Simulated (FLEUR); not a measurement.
# FeSb: cost and accuracy of the k mesh, part 3 of 3

Two starts of FeSb are run at each rung of the k mesh. Which rung is enough?

FLEUR MaX-R8.1; PBE; all-electron FLAPW, Dirac cores, scalar-relativistic bands.

So far, largest spin moment in the muffin-tin sphere (μB): step 2 (rung 1 (mesh 4×4×2), start ferro ++) 1.75; step 6 (k-mesh 6×6×6) 1.57; step 7 (antiferromagnetic, k-mesh 6×6×6, start moments [2.8, -2.8, 0.0 …) 1.25; step 8 (k-mesh 8×8×8) 1.62; step 9 (antiferromagnetic, k-mesh 8×8×8, start moments [2.8, -2.8, 0.0 …) 1.26.

The database entry behind the starting cell differs from later determinations by our own check (0.1 to 0.3 % short, probably kX units), so it need not match the best structure at ambient conditions.

## (10) Rung 5 (mesh 10×10×10), start ferro ++

The k list default-1 (kpts.xml, not shown) is a Γ-centred 10×10×10 mesh.

inp.xml

```
<?xml version="1.0" encoding="UTF-8" standalone="no"?>
<fleurInput fleurInputVersion="0.39">
   <comment>
      FeSb
   </comment>
   <calculationSetup>
      <cutoffs Kmax="3.6" Gmax="10.8" GmaxXC="10.8" numbands="0"/>
      <scfLoop itmax="90" minDistance="0.00002" maxIterBroyd="15" imix="Anderson" alpha="0.05" precondParam="0.0" spinf="2.0" sdNocoIR="T"/>
      <coreElectrons ctail="T" frcor="F" kcrel="0" coretail_lmax="0"/>
      <xcFunctional name="pbe" relativisticCorrections="F"/>
      <magnetism jspins="2"/>
      <soc l_soc="F" theta="0.0" phi="0.0" spav="F"/>
      <expertModes spex="0" secvar="F"/>
      <geometryOptimization l_f="F" forcealpha="1.0" forcemix="BFGS" epsdisp="0.00001" epsforce="0.00001"/>
      <ldaU l_linMix="F" mixParam="0.05" spinf="1.0"/>
   </calculationSetup>
   <cell>
      <bzIntegration valenceElectrons="62.0" mode="hist" fermiSmearingEnergy="0.00183747">
         <kPointListSelection listName="default-1"/>
         <xi:include xmlns:xi="http://www.w3.org/2001/XInclude" href="kpts.xml"> </xi:include>
      </bzIntegration>
      <xi:include xmlns:xi="http://www.w3.org/2001/XInclude" href="sym.xml"> </xi:include>
      <bulkLattice scale="1.0">
         <bravaisMatrix>
            <row-1>    7.6722880659137935     0.0000000000000000     0.0000000000000000</row-1>
            <row-2>   -3.8361440329568968     6.6443963702294768     0.0000000000000000</row-2>
            <row-3>    0.0000000000000000     0.0000000000000000     9.6942950191980000</row-3>
         </bravaisMatrix>
      </bulkLattice>
   </cell>
   <atomSpecies>
      <species name="Iron (Fe) 2.800" element="Fe" atomicNumber="26">
         <mtSphere radius="2.36" gridPoints="781" logIncrement="0.016"/>
         <atomicCutoffs lmax="8" lnonsphr="6"/>
         <electronConfig flipSpins="F">
            <coreConfig>(1s1/2) (2s1/2) (2p1/2) (2p3/2)</coreConfig>
            <valenceConfig>(3s1/2) (3p1/2) (3p3/2) (4s1/2) (3d3/2) (3d5/2)</valenceConfig>
            <stateOccupation state="(3d3/2)" spinUp="1.4" spinDown="1.0"/>
            <stateOccupation state="(3d5/2)" spinUp="3.0" spinDown="0.6"/>
         </electronConfig>
         <energyParameters s="4" p="4" d="3" f="4"/>
         <lo type="SCLO" l="0" n="3" eDeriv="0"/>
         <lo type="SCLO" l="1" n="3" eDeriv="0"/>
      </species>
      <species name="Antimony (Sb)" element="Sb" atomicNumber="51">
         <mtSphere radius="2.56" gridPoints="847" logIncrement="0.015"/>
         <atomicCutoffs lmax="10" lnonsphr="8"/>
         <electronConfig flipSpins="F">
            <coreConfig>(1s1/2) (2s1/2) (2p1/2) (2p3/2) (3s1/2) (3p1/2) (3p3/2) (4s1/2) (3d3/2) (3d5/2) (4p1/2) (4p3/2)</coreConfig>
            <valenceConfig>(5s1/2) (4d3/2) (4d5/2) (5p1/2) (5p3/2)</valenceConfig>
            <stateOccupation state="(5p1/2)" spinUp="0.500000" spinDown="0.500000"/>
            <stateOccupation state="(5p3/2)" spinUp="1.000000" spinDown="1.000000"/>
         </electronConfig>
         <energyParameters s="5" p="5" d="5" f="4"/>
         <lo type="SCLO" l="2" n="4" eDeriv="0"/>
      </species>
   </atomSpecies>
   <atomGroups>
      <atomGroup species="Iron (Fe) 2.800">
         <relPos label="                   1">.0000000000 .0000000000 .0000000000</relPos>
         <relPos label="                   2">.0000000000 .0000000000 1.000/2.000</relPos>
         <force calculate="T" relaxXYZ="TTT"/>
      </atomGroup>
      <atomGroup species="Antimony (Sb)">
         <relPos label="                   3">1.000/3.000 -1.000/3.000 1.000/4.000</relPos>
         <relPos label="                   4">-1.000/3.000 1.000/3.000 -1.000/4.000</relPos>
         <force calculate="T" relaxXYZ="TTT"/>
      </atomGroup>
   </atomGroups>
   <output dos="F" band="F" slice="F">
      <bandDOS minEnergy="-.5*Htr" maxEnergy="0.5*Htr" sigma="0.015" storeEVData="T"/>
      <plotting iplot="0" polar="F">
         <plot TwoD="T" vec1="  1.0  0.0  0.0" vec2="  0.0  1.0  0.0" vec3="  0.0  0.0  1.0" zero="  0.0  0.0  0.0" file="plot"/>
      </plotting>
      <moessbauerParams electricFieldGradient="F" isomerShift="F" coreHyperfine="F" valenceHyperfine="F"/>
   </output>
</fleurInput>
```

crystal.txt

```
FeSb
&input film=F cartesian=F /
4.06000000002  0.00000000000  0.00000000000
-2.03000000001  3.51606313938  0.00000000000
0.00000000000  0.00000000000  5.13000000000
1.8897261246
1.0 1.0 1.0

4
26 0.00000000000  0.00000000000  0.00000000000 : 2.800
26 0.00000000000  0.00000000000  0.50000000000 : 2.800
51 0.33333333333  0.66666666667  0.25000000000
51 0.66666666667  0.33333333333  0.75000000000

&kpt div1=10 div2=10 div3=10 gamma=T /
```

On the command line:

```console
> OMP_NUM_THREADS=1 inpgen -f crystal.txt > inpgen.log  # inp.xml is then edited as shown
> OMP_NUM_THREADS=1 mpirun -n 4 fleur_MPI > fleur.log
```

What it wrote:

```text
[banner, memory and clock lines left out]
Welcome to FLEUR        (www.flapw.de)
      MaX-Release 8.1          (www.max-centre.eu)

 ========== k-point set info ==========
 Selected k-point list: default-1
 k-point list type: mesh
 10 x 10 x 10
 Number of k points: 84

 [... set-up left out ...]
 Iteration:     1   Distance:      17.79496854 me/bohr^3
 Iteration:     2   Distance:      13.26645717 me/bohr^3
 Iteration:     3   Distance:       9.22915229 me/bohr^3
 Iteration:     4   Distance:       8.63316804 me/bohr^3
 Iteration:     5   Distance:       4.78582438 me/bohr^3
[...]
<sumOfEigenvalues value="    -9313.0218313065">
               <coreElectrons value="-9273.4577273220"/>
               <valenceElectrons value="-39.5641039846"/>
            </sumOfEigenvalues>
         [... left out ...]
            <freeEnergy value="-15512.8858696025"/>
            <extrapolationTo0K value="-15512.8851482637"/>
         </totalEnergy>
         <densityConvergence units="me/bohr^3">
            <chargeDensity spin="1" distance="0.0000086529"/>
            <chargeDensity spin="2" distance="0.0000070715"/>
            <overallChargeDensity distance="0.0000080768"/>
            <spinDensity distance="0.0000135839"/>
         </densityConvergence>
      </iteration>
```

Elapsed: 55 s, on 4 MPI ranks of AMD EPYC 9R45, shared host; peak memory 0.32 GiB.

This step gave:

| Quantity | Value |
| --- | --- |
| free energy | -422127.1292 eV |
| program's band gap on this mesh (in a metal only a level spacing) | 1.48e-4 eV |
| magnetization | 2.890 μB |
| final state | ferromagnetic, with opposed induced moments |
| largest moment | 1.588 μB |

The largest moment moves by -0.03 μB from rung 4, at 1.4 times its CPU time.

## (11) Rung 5 (mesh 10×10×10), start antiferro +-

inp.xml, as its differences from that of step 10:

```diff
@@ -44,2 +44,15 @@
       </species>
+      <species name="Iron (Fe) -2.800" element="Fe" atomicNumber="26">
+         <mtSphere radius="2.36" gridPoints="781" logIncrement="0.016"/>
+         <atomicCutoffs lmax="8" lnonsphr="6"/>
+         <electronConfig flipSpins="F">
+            <coreConfig>(1s1/2) (2s1/2) (2p1/2) (2p3/2)</coreConfig>
+            <valenceConfig>(3s1/2) (3p1/2) (3p3/2) (4s1/2) (3d3/2) (3d5/2)</valenceConfig>
+            <stateOccupation state="(3d3/2)" spinUp="1.0" spinDown="1.4"/>
+            <stateOccupation state="(3d5/2)" spinUp="0.6" spinDown="3.0"/>
+         </electronConfig>
+         <energyParameters s="4" p="4" d="3" f="4"/>
+         <lo type="SCLO" l="0" n="3" eDeriv="0"/>
+         <lo type="SCLO" l="1" n="3" eDeriv="0"/>
+      </species>
       <species name="Antimony (Sb)" element="Sb" atomicNumber="51">
@@ -60,2 +73,5 @@
          <relPos label="                   1">.0000000000 .0000000000 .0000000000</relPos>
+         <force calculate="T" relaxXYZ="TTT"/>
+      </atomGroup>
+      <atomGroup species="Iron (Fe) -2.800">
          <relPos label="                   2">.0000000000 .0000000000 1.000/2.000</relPos>
```

crystal.txt, as its differences from that of step 10:

```diff
@@ -10,3 +10,3 @@
 26 0.00000000000  0.00000000000  0.00000000000 : 2.800
-26 0.00000000000  0.00000000000  0.50000000000 : 2.800
+26 0.00000000000  0.00000000000  0.50000000000 : -2.800
 51 0.33333333333  0.66666666667  0.25000000000
```

What it wrote:

```text
[banner, memory and clock lines left out]
Welcome to FLEUR        (www.flapw.de)
      MaX-Release 8.1          (www.max-centre.eu)

 ========== k-point set info ==========
 Selected k-point list: default-1
 k-point list type: mesh
 10 x 10 x 10
 Number of k points: 116

 [... set-up left out ...]
 Iteration:     1   Distance:      19.21762922 me/bohr^3
 Iteration:     2   Distance:      15.22794439 me/bohr^3
 Iteration:     3   Distance:      10.99521923 me/bohr^3
 Iteration:     4   Distance:       8.97131658 me/bohr^3
 Iteration:     5   Distance:       5.67518138 me/bohr^3
[...]
<sumOfEigenvalues value="    -9312.9766323581">
               <coreElectrons value="-9273.4531410778"/>
               <valenceElectrons value="-39.5234912802"/>
            </sumOfEigenvalues>
         [... left out ...]
            <freeEnergy value="-15512.8740915952"/>
            <extrapolationTo0K value="-15512.8731596741"/>
         </totalEnergy>
         <densityConvergence units="me/bohr^3">
            <chargeDensity spin="1" distance="0.0000065395"/>
            <chargeDensity spin="2" distance="0.0000064369"/>
            <overallChargeDensity distance="0.0000095463"/>
            <spinDensity distance="0.0000087901"/>
         </densityConvergence>
      </iteration>
```

Wall time 2 min (4 MPI ranks); peak memory 0.41 GiB.

Numbers from this step:

| Quantity | Value |
| --- | --- |
| free energy | -422126.8087 eV |
| program's band gap on this mesh (in a metal only a level spacing) | 0.003129 eV |
| magnetization | 0 μB |
| final state | antiferromagnetic |
| largest moment | 1.259 μB |

This start lies +160.2 meV a seeded atom from the first, a change of -0.7 meV since rung 4; its largest moment is 1.26 μB.

## (12) A faulty input

An input with a fault is tried, to see how the program answers.

inp.xml

```
<?xml version="1.0" encoding="UTF-8" standalone="no"?>
<fleurInput fleurInputVersion="0.39">
   <comment>
      FeSb
   </comment>
   <calculationSetup>
      <cutoffs kmax="3.6" Gmax="10.8" GmaxXC="10.8" numbands="0"/>
      <scfLoop itmax="50" minDistance="0.00002" maxIterBroyd="15" imix="Anderson" alpha="0.05" precondParam="0.0" spinf="2.0" sdNocoIR="T"/>
      <coreElectrons ctail="T" frcor="F" kcrel="0" coretail_lmax="0"/>
      <xcFunctional name="pbe" relativisticCorrections="F"/>
      <magnetism jspins="2"/>
      <soc l_soc="F" theta="0.0" phi="0.0" spav="F"/>
      <expertModes spex="0" secvar="F"/>
      <geometryOptimization l_f="F" forcealpha="1.0" forcemix="BFGS" epsdisp="0.00001" epsforce="0.00001"/>
      <ldaU l_linMix="F" mixParam="0.05" spinf="1.0"/>
   </calculationSetup>
   <cell>
      <bzIntegration valenceElectrons="62.0" mode="hist" fermiSmearingEnergy="0.00183747">
         <kPointListSelection listName="default-1"/>
         <xi:include xmlns:xi="http://www.w3.org/2001/XInclude" href="kpts.xml"> </xi:include>
      </bzIntegration>
      <xi:include xmlns:xi="http://www.w3.org/2001/XInclude" href="sym.xml"> </xi:include>
      <bulkLattice scale="1.0">
         <bravaisMatrix>
            <row-1>    7.6722880659137935     0.0000000000000000     0.0000000000000000</row-1>
            <row-2>   -3.8361440329568968     6.6443963702294768     0.0000000000000000</row-2>
            <row-3>    0.0000000000000000     0.0000000000000000     9.6942950191980000</row-3>
         </bravaisMatrix>
      </bulkLattice>
   </cell>
   <atomSpecies>
      <species name="Iron (Fe) 2.800" element="Fe" atomicNumber="26">
         <mtSphere radius="2.36" gridPoints="781" logIncrement="0.016"/>
         <atomicCutoffs lmax="8" lnonsphr="6"/>
         <electronConfig flipSpins="F">
            <coreConfig>(1s1/2) (2s1/2) (2p1/2) (2p3/2)</coreConfig>
            <valenceConfig>(3s1/2) (3p1/2) (3p3/2) (4s1/2) (3d3/2) (3d5/2)</valenceConfig>
            <stateOccupation state="(3d3/2)" spinUp="1.4" spinDown="1.0"/>
            <stateOccupation state="(3d5/2)" spinUp="3.0" spinDown="0.6"/>
         </electronConfig>
         <energyParameters s="4" p="4" d="3" f="4"/>
         <lo type="SCLO" l="0" n="3" eDeriv="0"/>
         <lo type="SCLO" l="1" n="3" eDeriv="0"/>
      </species>
      <species name="Antimony (Sb)" element="Sb" atomicNumber="51">
         <mtSphere radius="2.56" gridPoints="847" logIncrement="0.015"/>
         <atomicCutoffs lmax="10" lnonsphr="8"/>
         <electronConfig flipSpins="F">
            <coreConfig>(1s1/2) (2s1/2) (2p1/2) (2p3/2) (3s1/2) (3p1/2) (3p3/2) (4s1/2) (3d3/2) (3d5/2) (4p1/2) (4p3/2)</coreConfig>
            <valenceConfig>(5s1/2) (4d3/2) (4d5/2) (5p1/2) (5p3/2)</valenceConfig>
            <stateOccupation state="(5p1/2)" spinUp="0.500000" spinDown="0.500000"/>
            <stateOccupation state="(5p3/2)" spinUp="1.000000" spinDown="1.000000"/>
         </electronConfig>
         <energyParameters s="5" p="5" d="5" f="4"/>
         <lo type="SCLO" l="2" n="4" eDeriv="0"/>
      </species>
   </atomSpecies>
   <atomGroups>
      <atomGroup species="Iron (Fe) 2.800">
         <relPos label="                   1">.0000000000 .0000000000 .0000000000</relPos>
         <relPos label="                   2">.0000000000 .0000000000 1.000/2.000</relPos>
         <force calculate="T" relaxXYZ="TTT"/>
      </atomGroup>
      <atomGroup species="Antimony (Sb)">
         <relPos label="                   3">1.000/3.000 -1.000/3.000 1.000/4.000</relPos>
         <relPos label="                   4">-1.000/3.000 1.000/3.000 -1.000/4.000</relPos>
         <force calculate="T" relaxXYZ="TTT"/>
      </atomGroup>
   </atomGroups>
   <output dos="F" band="F" slice="F">
      <bandDOS minEnergy="-.5*Htr" maxEnergy="0.5*Htr" sigma="0.015" storeEVData="T"/>
      <plotting iplot="0" polar="F">
         <plot TwoD="T" vec1="  1.0  0.0  0.0" vec2="  0.0  1.0  0.0" vec3="  0.0  0.0  1.0" zero="  0.0  0.0  0.0" file="plot"/>
      </plotting>
      <moessbauerParams electricFieldGradient="F" isomerShift="F" coreHyperfine="F" valenceHyperfine="F"/>
   </output>
</fleurInput>
```

crystal.txt

```
FeSb
&input film=F cartesian=F /
4.06000000002  0.00000000000  0.00000000000
-2.03000000001  3.51606313938  0.00000000000
0.00000000000  0.00000000000  5.13000000000
1.8897261246
1.0 1.0 1.0

4
26 0.00000000000  0.00000000000  0.00000000000 : 2.800
26 0.00000000000  0.00000000000  0.50000000000 : 2.800
51 0.33333333333  0.66666666667  0.25000000000
51 0.66666666667  0.33333333333  0.75000000000

&kpt div1=10 div2=10 div3=10 gamma=T /
```

What it wrote:

```text
Welcome to FLEUR        (www.flapw.de)
      MaX-Release 8.1          (www.max-centre.eu)
inp.xml:7: Schemas validity error : Element 'cutoffs', attribute 'kmax': The attribute 'kmax' is not allowed.
inp.xml:7: Schemas validity error : Element 'cutoffs': The attribute 'Kmax' is required but missing.
**************FLEUR-Error*****************
Error message: XML document cannot be validated against Schema.
Error occurred in subroutine: xml%ValidateDoc
Hint: If there are no details listed above this message use 'xmllint --xinclude --schema FleurInputSchema.xsd inp.xml'.
Error from PE:0/4
*****************************************

Memory (rank 0): 0.030 GB (peak 0.026 GB)
```

Elapsed: 2.6 s, on 4 MPI ranks; peak memory 0.12 GiB.

The program refused the input before any cycle.

The program's message: “XML document cannot be validated against Schema.”

The fault in the input: a misspelt attribute.

The schema is strict about names and their case: Kmax.

## (13) Side by side

Ladder, by row:

```
rung      mesh  state from the first start  state from the second start  second less first (meV a seeded atom)  moment, first (μB)  moment, second (μB)  CPU time (s), all starts
   1     4x4x2               ferromagnetic            antiferromagnetic                                  162.6                1.75                0.878                     149.4
   2     4x4x4               ferromagnetic            antiferromagnetic                                  150.6               1.488                 1.09                     229.2
   3     6x6x6               ferromagnetic            antiferromagnetic                                  163.2                1.57                1.249                     299.2
   4     8x8x8               ferromagnetic            antiferromagnetic                                  160.9               1.617                1.262                     470.5
   5  10x10x10               ferromagnetic            antiferromagnetic                                  160.2               1.588                1.259                     698.8
```

## (14) Summary of results

```yaml
range_of_the_moment_in_the_table_first_start: 1.49 to 1.75 μB
range_of_cpu_time: 2.5 min to 12 min
range_of_the_energy_difference: 151 to 163 meV a seeded atom
first_rung_from_which_all_stay_within_8p0_mev_of_the_last_moments_within_0p06_mu_b: 3
```

What this shows: From rung 3 on the result stays within 3.0 meV of the last rung, inside the margin of 8.0 meV (5 % of the last value, 2 meV at least; moments within 0.06 μB), at 43 % of the last rung's cost. The first start ends lower on every rung, so the sign of the difference is steady; whether functional and cell give the true order is another matter. Differences are of free energies, so a wide smearing enters them.

[Logs and program files are shortened in this print: banners, set-up blocks, solver, clock and traceback lines can be left out without a mark of their own.]

[Logs are printed without paths, hosts, clocks, repeated set-up lines and the standing remarks that a program may print on its own settings, such as how far it seeks lower states.]

[Hosts, paths, dates, database ids (printed as entryN), source tags and the programs' standing remarks are cut or masked in the printed files.]

[Where a cell is said to come from a database of computed structures, the database is the Materials Project.]
